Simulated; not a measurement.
# The valence band of H6C2SO2 as photoemission sees it

What would valence photoemission of H6C2SO2 look like, and what sets its shape?

Program: an electronic-structure code. Level of theory: DFT, PBE, plane-wave PAW, default files, scalar-relativistic, in the first sound run; inputs show where later runs differ. Results are calculated unless marked as measured.

Most raw output is cut from this account.

## 1. Set-up

The structure is orthorhombic, space group Cmcm (No. 63). Conventional cell: a = 7.129 Å, b = 7.932 Å, c = 7.177 Å, α = 90.00°, β = 90.00°, γ = 90.00°. S has 2 O at 1.44 Å and 2 C at 1.76 Å nearest. Nearest to O lie 1 S at 1.44 Å. Nearest to C lie 3 H at 1.08 to 1.10 Å and 1 S at 1.76 Å. Nearest to H lie 1 C at 1.10 Å. Nearest to H lie 1 C at 1.08 Å. Farther neighbours and most contacts between anions are not listed.

## 2. Self-consistent run, DOS and bands

First the ground state, then the DOS by atom and shell, which the cross sections turn into spectra. The DOS is taken on a denser mesh than the density.

File input.yaml:

```yaml
crystal:
  lattice:
    - [3.564495, -3.96597, 0.0]
    - [3.564495, 3.96597, 0.0]
    - [0.0, 0.0, 7.17658]
  atoms:
    - { symbol: S, position: [0.1443, 0.8557, 0.75] }
    - { symbol: S, position: [0.8557, 0.1443, 0.25] }
    - { symbol: O, position: [0.77852, 0.8771, 0.25] }
    - { symbol: O, position: [0.22148, 0.1229, 0.75] }
    - { symbol: O, position: [0.8771, 0.77852, 0.75] }
    - { symbol: O, position: [0.1229, 0.22148, 0.25] }
    - { symbol: C, position: [0.71864, 0.28136, 0.05721] }
    - { symbol: C, position: [0.28136, 0.71864, 0.55721] }
    - { symbol: C, position: [0.28136, 0.71864, 0.94279] }
    - { symbol: C, position: [0.71864, 0.28136, 0.44279] }
    - { symbol: H, position: [0.48639, 0.76513, 0.93668] }
    - { symbol: H, position: [0.51361, 0.23487, 0.43668] }
    - { symbol: H, position: [0.76513, 0.48639, 0.06332] }
    - { symbol: H, position: [0.23487, 0.51361, 0.56332] }
    - { symbol: H, position: [0.51361, 0.23487, 0.06332] }
    - { symbol: H, position: [0.48639, 0.76513, 0.56332] }
    - { symbol: H, position: [0.23487, 0.51361, 0.93668] }
    - { symbol: H, position: [0.76513, 0.48639, 0.43668] }
    - { symbol: H, position: [0.79577, 0.20423, 0.93325] }
    - { symbol: H, position: [0.20423, 0.79577, 0.43325] }
    - { symbol: H, position: [0.20423, 0.79577, 0.06675] }
    - { symbol: H, position: [0.79577, 0.20423, 0.56675] }
kpoints:
  mp_grid: { grid: [4, 4, 4] }
  band_path:
    path:
      - [[0.0, 0.0, 0.0], [-0.5, 0.5, 0.0], [-0.451947, 0.548053, 0.0]]
      - [[0.451947, 0.451947, 0.0], [0.0, 0.0, 0.0], [0.0, 0.0, 0.5], [0.451947, 0.451947, 0.5]]
      - [[-0.451947, 0.548053, 0.5], [-0.5, 0.5, 0.5], [-0.5, 0.5, 0.0]]
      - [[0.0, 0.0, 0.0], [0.0, 0.5, 0.0], [0.0, 0.5, 0.5]]
    npoints: 6
scf:
  occupations: { method: fermi_dirac, width: 0.02 }
  n_extra_bands: 40
hamiltonian:
  xc: pbe
  pseudopotentials: { kind: paw }
output:
  forces: true
  stress: true
  dos:
    projected:
      site_lists:
        S1: [0, 1]
        O3: [2, 3, 4, 5]
        C7: [6, 7, 8, 9]
        H11: [10, 11, 12, 13, 14, 15, 16, 17]
        H19: [18, 19, 20, 21]
    de: 0.05
    e_range: [-30, 12]
    nscf_kmesh: { grid: [8, 8, 6] }
  fatbands: true
```

The run is started by

```sh
$ dft run input.yaml --threads 2 --pin off --max-ram 4096MiB --backend cpu --events-out ev --progress --plain --runs-dir out
```

It took 53 s on 2 threads of Arm Neoverse V2, shared host; peak memory 0.81 GiB.

This step gave:

| Item | Value |
| --- | --- |
| free energy | -5267.8426 eV |
| Fermi energy | 3.139 eV |
| symmetry operations | 8 |
| pressure | 4.758 GPa |
| gap on the k-mesh | 6.379 eV |
| zero of energy | valence-band maximum |
| share of occupied states in no projected shell | 0.0185 of the occupied states in the window |
| gap on the path | 6.378 eV |
| least direct gap on the path | 6.378 eV |
| valence top on path | 0 eV |

The electronic bands at the labelled points (eV, zero at the valence-band maximum; v1 is the highest filled band, c1 the lowest empty one):

```
     point     v4     v3     v2     v1
         Γ  -0.84  -0.73  -0.36   0.00
   halfway  -0.65  -0.48  -0.36  -0.11
         Y  -0.56  -0.36  -0.21  -0.16
   halfway  -0.56  -0.36  -0.22  -0.16
        C0  -0.56  -0.36  -0.23  -0.16
jump to Σ0  -0.56  -0.36  -0.23  -0.16
   halfway  -0.57  -0.55  -0.47  -0.07
         Γ  -0.84  -0.73  -0.36   0.00
   halfway  -0.82  -0.63  -0.40  -0.17
         Z  -0.52  -0.52  -0.51  -0.51
   halfway  -0.55  -0.55  -0.30  -0.30
        A0  -0.41  -0.41  -0.20  -0.20
jump to E0  -0.41  -0.41  -0.20  -0.20
   halfway  -0.40  -0.40  -0.20  -0.20
         T  -0.40  -0.40  -0.20  -0.20
   halfway  -0.49  -0.36  -0.21  -0.18
         Y  -0.56  -0.36  -0.21  -0.16
 jump to Γ  -0.84  -0.73  -0.36   0.00
   halfway  -0.65  -0.62  -0.41  -0.05
         S  -0.53  -0.51  -0.29  -0.18
   halfway  -0.53  -0.52  -0.27  -0.19
         R  -0.54  -0.54  -0.23  -0.23
```

Of the projections kept (S s, S p, O s, O p, C s, C p, H s, not projected), the largest for each band there; the rest of the weight can lie on other orbitals:

```
point        v4        v3        v2        v1
    Γ  O p 0.91  O p 0.91  O p 0.89  O p 0.59
    Y  O p 0.91  O p 0.92  O p 0.60  O p 0.60
   C0  O p 0.91  O p 0.92  O p 0.60  O p 0.60
   Σ0  O p 0.91  O p 0.92  O p 0.60  O p 0.60
    Γ  O p 0.91  O p 0.91  O p 0.89  O p 0.59
    Z  O p 0.59  O p 0.59  O p 0.89  O p 0.89
```

The DOS has structure finer than the step of the table below, so its rows give means over 2 eV, whole bins alone (the curve runs from -22.8 to 15.1 eV). Peaks (eV: height): total -21.3: 40, -18.4: 40, -12.9: 21.7, -5.3: 21.3; O 2p -5.3: 5.84, -1.5: 15.9, -0.9: 11.7, -0.6: 16.2; C 2p -5.5: 5.25, -5.3: 5.91, -3.8: 5.76, -3.0: 9.22; H 1s -12.9: 3.76, -11.4: 5.83, -3.0: 5.37, 9.6: 4.27; C 2s -12.9: 7.81, -11.4: 9.96, -7.6: 1.66.

DOS against E, zero at the valence-band maximum; means over each step; 7 of 8 lines; values in states/eV/cell:

```
E (eV)  total     O 2p     C 2p     H 1s    C 2s    S 3p     O 2s
   -20      0        0        0        0       0       0        0
   -18   2.00    0.101  0.00453  0.00377  2.9e-5   0.501     1.37
   -16      0        0        0        0       0       0        0
   -14  0.306  0.00297   0.0113   0.0568   0.109  0.0552   0.0403
   -12   3.69   0.0391   0.0773    0.886    1.61   0.652    0.232
   -10      0        0        0        0       0       0        0
    -8   2.00    0.286    0.336    0.432   0.268  0.0335    0.338
    -6   4.65     1.21     1.31    0.634   0.102    1.02    0.296
    -4   7.81     1.62     3.47     1.91  0.0193   0.324    0.321
    -2   4.44     2.55     1.11    0.535  0.0186  0.0399   0.0312
     0   5.09     3.96    0.705    0.155  0.0538  0.0480  0.00244
     2      0        0        0        0       0       0        0
     4      0        0        0        0       0       0        0
     6  0.695   0.0578   0.0862    0.138  0.0342   0.183   0.0290
     8   7.74    0.825     1.21     1.33   0.425    1.58    0.196
    10   7.48    0.370     1.08     2.05   0.435   0.562   0.0295
    12   6.28    0.141    0.827     1.53   0.185   0.176   0.0172
    14   5.17    0.133    0.294    0.546   0.130   0.140   0.0195
```

This run's widths, added to any smearing of the DOS itself: Gaussian 0.35 eV, Lorentzian 0.1 eV plus 0.08 an eV of depth. The intensity by binding energy, zero at the valence-band maximum; values in % of the maximum within 13 eV:

```
binding energy (eV)  60 eV  150 eV  1486.7 eV  9251.7 eV
                 -1   1.61    1.72       1.54       1.06
                  0   33.1    32.5       14.6       4.35
                  1   67.9    68.0       28.0       7.24
                  2   11.2    11.2       7.37       4.19
                  3   39.0    34.5       27.9       16.5
                  4   31.0    30.2       31.4       20.7
                  5   41.1    54.8       93.6       64.9
                  6   12.4    16.7       28.4       19.4
                  7   5.66    9.01       27.6       31.4
                  8   10.5    17.9       64.3       79.1
                  9   2.38    4.14       13.1       14.4
                 10   2.13    4.08       11.6       10.5
                 11   6.61    13.3       34.6       25.9
                 12   5.97    12.7       37.6       32.6
                 13   8.11    18.8       65.3       65.1
                 14   2.46    5.74       20.0       19.9
                 15   1.32    3.23       11.8       11.6
                 16   1.35    3.62       14.0       13.5
                 17   2.36    6.86       27.2       25.5
                 18   6.42    19.5       77.3       70.6
                 19   5.67    17.0       68.9       65.6
                 20   3.79    10.5       47.5       54.1
                 21   6.57    17.4       85.1        107
                 22   4.29    11.3       55.4       70.2
```

Maxima picked by a test of local sharpness, so broad peaks and shoulders can be missing; peaks within 0.45 eV of a curve's cut are left out. Valence peaks, by row:

```
photon energy (eV)  binding energy (eV)  height (% of the maximum within 13 eV)  main shell  its share (%)
                60                21.25                                   6.894        O 2s          53.94
                60                 18.4                                   7.804        O 2s          74.12
                60                 12.9                                   8.367        C 2s          50.12
                60                 11.4                                   8.796        C 2s          67.85
                60                7.697                                   13.24        O 2p          35.68
                60                5.197                                   44.66        O 2p          57.96
                60                3.147                                   41.76        C 2p          46.68
                60                1.397                                   66.81        O 2p          92.42
                60               0.4475                                     100        O 2p          92.74
               150                21.25                                   18.26        O 2s          67.49
               150                 18.4                                   23.73        O 2s          80.74
               150                 12.9                                   19.41        C 2s          43.47
               150                 11.4                                   17.88        C 2s          67.15
               150                7.697                                   22.67        O 2s          37.41
               150                5.197                                   59.78        O 2p           43.6
               150                3.147                                   37.05        O 2p          46.59
               150                1.397                                   66.55        O 2p          93.42
               150               0.4475                                     100        O 2p          93.38
              1487                21.25                                    89.6        O 2s          59.88
              1487                 18.4                                   94.43        O 2s          88.36
              1487                 12.9                                   67.06        O 2s          35.04
              1487                 11.4                                   46.45        C 2s          66.39
              1487                7.697                                   81.36        O 2s           45.4
              1487                5.197                                     100        O 2s          54.74
              1487                3.797                                   32.41        O 2s           51.9
              1487                1.447                                   30.53        O 2p          72.99
              1487               0.4475                                   42.31        O 2p          79.93
              9252                21.25                                   113.6        S 3s          55.16
              9252                18.45                                   86.29        O 2s          89.73
              9252                 12.9                                   66.83        S 3s          39.88
              9252                11.45                                   34.73        C 2s          64.77
              9252                7.697                                     100        S 3s          57.26
              9252                5.147                                   67.27        O 2s          77.56
              9252                3.847                                   20.95        O 2s          75.01
              9252                1.447                                    12.8        S 3s          48.94
              9252               0.4475                                   10.06        O 2p          47.29
```

The intensity has structure finer than the step of the table below, so its rows give means over 1 eV, whole bins alone (the curve runs from -22.8 to 1.43 eV). Peaks (eV: height): S K-beta -18.4: 26.1, -11.5: 29.4, -5.3: 99.7; S K-beta, E along x -18.4: 74.1, -5.0: 53.8, -0.5: 17.0; S K-beta, E along y -12.9: 68.6, -5.2: 102; S K-beta, E along z -11.4: 68.9, -5.5: 162; S L2,3 -21.3: 99.9, -12.9: 43.0, -7.7: 93.8.

Shapes are the site's partial DOS without matrix elements, which overweights lines from ligand s bands. Table of intensity by emission energy less the core level's binding energy, zero at the valence-band maximum; means over each step; 7 of 13 lines; values in % of the unpolarised maximum:

```
emission energy less the core level's binding energy (eV)  S K-beta  S K-beta, E along x  S K-beta, E along y  S K-beta, E along z  S L2,3    O K  O K, E along x
                                                      -22      4.67                 5.87                 7.61                0.547    61.6   1.13            2.49
                                                      -21      6.98                 10.6                 9.68                0.649    86.8   1.57            3.46
                                                      -20      9.91                 23.2                 5.72                0.781    36.3  0.874            1.86
                                                      -19      20.0                 55.6                 3.52                0.964    14.5  0.891            1.76
                                                      -18      22.4                 62.8                 3.09                 1.23    7.71  0.878            1.69
                                                      -17      11.1                 28.1                 3.64                 1.63    5.16  0.395           0.732
                                                      -16      6.68                 12.3                 5.41                 2.29    4.36  0.237           0.405
                                                      -15      6.85                 6.67                 10.4                 3.50    5.22  0.203           0.305
                                                      -14      12.7                 4.21                 27.8                 6.18    12.1  0.243           0.284
                                                      -13      26.2                 2.99                 61.7                 14.1    35.9  0.394           0.314
                                                      -12      26.7                 2.30                 34.4                 43.4    15.6  0.451           0.355
                                                      -11      23.4                 1.95                 12.8                 55.5    5.81  0.528           0.461
                                                      -10      9.91                 1.84                 7.32                 20.6    5.03  0.509           0.717
                                                       -9      6.68                 2.01                 7.02                 11.0    12.0   1.03            1.73
                                                       -8      8.81                 2.75                 11.9                 11.8    66.5   3.86            7.10
                                                       -7      14.8                 4.96                 15.2                 24.2    31.6   3.19            5.32
                                                       -6      54.1                 16.9                 45.9                 99.4    5.65   9.39            13.2
                                                       -5      80.5                 46.9                 83.9                  111    2.94   23.4            37.7
                                                       -4      30.8                 23.5                 35.7                 33.2    2.40   16.1            28.6
                                                       -3      18.1                 10.8                 15.7                 27.8    1.64   15.5            26.1
                                                       -2      6.59                 4.60                 5.42                 9.76    3.35   20.6            5.40
                                                       -1      6.02                 9.58                 3.11                 5.38    4.01   73.7            31.6
                                                        0      5.07                 8.54                 1.97                 4.71   0.795   42.4            30.6
```

Recipe: projected DOS times atomic cross section and asymmetry factor (unpolarised light, 90° from the beam), occupied states only, Fermi edge at 300 K, a Lorentzian width of 0.1 eV growing by 0.08 eV per eV of binding energy, and a resolution of 0.35 eV. Curves are cut 10 eV under the photon energy, above any shell that the free atom's threshold puts out of reach, or at the lower edge of the window: 22.8 eV at 60 eV, 22.8 eV at 150 eV, 22.8 eV at 1486.7 eV and 22.8 eV at 9251.7 eV. Matrix elements of the solid and inelastic losses aren't modelled, nor non-dipole terms, which matter above 3 keV.

How the area divides among the shells (%):

```
shell  60 eV  150 eV  1486.7 eV  9251.7 eV
 C 2s    6.2     9.1       11.3        8.8
 C 2p   15.8     7.3        0.8        0.1
 H 1s    3.1     1.3        0.2        0.1
 O 2s   10.5    25.5       53.4       52.7
 O 2p   59.8    44.4        7.7        1.2
 S 3s    1.5     3.5       17.0       34.0
 S 3p    3.1     8.9        9.7        3.1
```

Cross sections used, in Mb an electron:

```
shell  60 eV  150 eV  1486.7 eV  9251.7 eV
 C 2s   0.38   0.084     3.1e-4     1.3e-6
 C 2p   0.33   0.024     9.8e-6     6.5e-9
 H 1s  0.092  0.0055     3.0e-6     6.0e-9
 O 2s   0.41    0.15     9.4e-4     4.8e-6
 O 2p   0.89   0.098     6.3e-5     5.3e-8
 S 3s   0.19   0.067     9.8e-4     1.0e-5
 S 3p   0.18   0.071     2.5e-4     5.0e-7
```

At this level the gap is 6.38 eV on the path.

## 3. With PBEsol

This step: DFT, PBEsol, plane-wave PAW, default files, scalar-relativistic.

The run is repeated with PBEsol on the same cell, to see how much the levels hang on the functional.

input.yaml, as its differences from that of step 2:

```diff
@@ -41,3 +41,3 @@
 hamiltonian:
-  xc: pbe
+  xc: pbesol
   pseudopotentials: { kind: paw }
```

It took 55 s on 2 threads; peak memory 0.81 GiB; 1.8 min of CPU time.

Numbers from this step:

```
free energy                                    : -5187.6848 eV
Fermi energy                                   : 3.046 eV
pressure                                       : 3.357 GPa
gap on the k-mesh                              : 6.262 eV
share of occupied states in no projected shell : 0.0182 of the occupied states in the window
gap on the path                                : 6.263 eV
least direct gap on the path                   : 6.263 eV
```

The electronic bands at the labelled points (eV, zero at the valence-band maximum; v1 is the highest filled band, c1 the lowest empty one):

```
     point     v4     v3     v2     v1
         Γ  -0.86  -0.76  -0.37   0.00
   halfway  -0.67  -0.48  -0.38  -0.11
         Y  -0.58  -0.38  -0.22  -0.17
   halfway  -0.58  -0.38  -0.23  -0.17
        C0  -0.58  -0.38  -0.23  -0.16
jump to Σ0  -0.58  -0.38  -0.23  -0.16
   halfway  -0.59  -0.56  -0.49  -0.07
         Γ  -0.86  -0.76  -0.37   0.00
   halfway  -0.83  -0.66  -0.41  -0.17
         Z  -0.53  -0.53  -0.52  -0.52
   halfway  -0.57  -0.57  -0.31  -0.31
        A0  -0.43  -0.43  -0.21  -0.21
jump to E0  -0.43  -0.43  -0.21  -0.21
   halfway  -0.42  -0.42  -0.21  -0.21
         T  -0.41  -0.41  -0.21  -0.21
   halfway  -0.51  -0.38  -0.22  -0.18
         Y  -0.58  -0.38  -0.22  -0.17
 jump to Γ  -0.86  -0.76  -0.37   0.00
   halfway  -0.68  -0.63  -0.42  -0.06
         S  -0.55  -0.53  -0.29  -0.18
   halfway  -0.56  -0.54  -0.27  -0.20
         R  -0.56  -0.56  -0.23  -0.23
```

Of the projections kept (S s, S p, O s, O p, C s, C p, H s, not projected), the largest for each band there; the rest of the weight can lie on other orbitals:

```
point        v4        v3        v2        v1
    Γ  O p 0.91  O p 0.90  O p 0.88  O p 0.58
    Y  O p 0.91  O p 0.92  O p 0.60  O p 0.59
   C0  O p 0.91  O p 0.92  O p 0.60  O p 0.59
   Σ0  O p 0.91  O p 0.92  O p 0.60  O p 0.59
    Γ  O p 0.91  O p 0.90  O p 0.88  O p 0.58
    Z  O p 0.58  O p 0.58  O p 0.89  O p 0.89
```

The two runs compared:

```
                         quantity  this run  base run  difference
             gap on the path (eV)    6.2625    6.3785      -0.116
least direct gap on the path (eV)    6.2625    6.3785      -0.116
           gap on the k-mesh (eV)    6.2625    6.3785      -0.116
```

The two runs differ clearly in the gap on the k-mesh: 6.26 eV against 6.38 eV.

At this level the gap is 6.26 eV on the path.

[end of part 1 of 2]

[Logs are printed without paths, hosts, clocks, repeated set-up lines and the standing remarks that a program may print on its own settings, such as how far it seeks lower states.]

[Hosts, paths, dates, database ids (printed as entryN), source tags and the programs' standing remarks are cut or masked in the printed files.]

[Maps of the electrostatic potential energy from the program leave out the sawtooth potential of an applied field or a dipole correction, so their vacuum need not be flat; work functions include it.]

[Peak lists hold at most the 14 tallest peaks of each spectrum; further lines can be left out.]
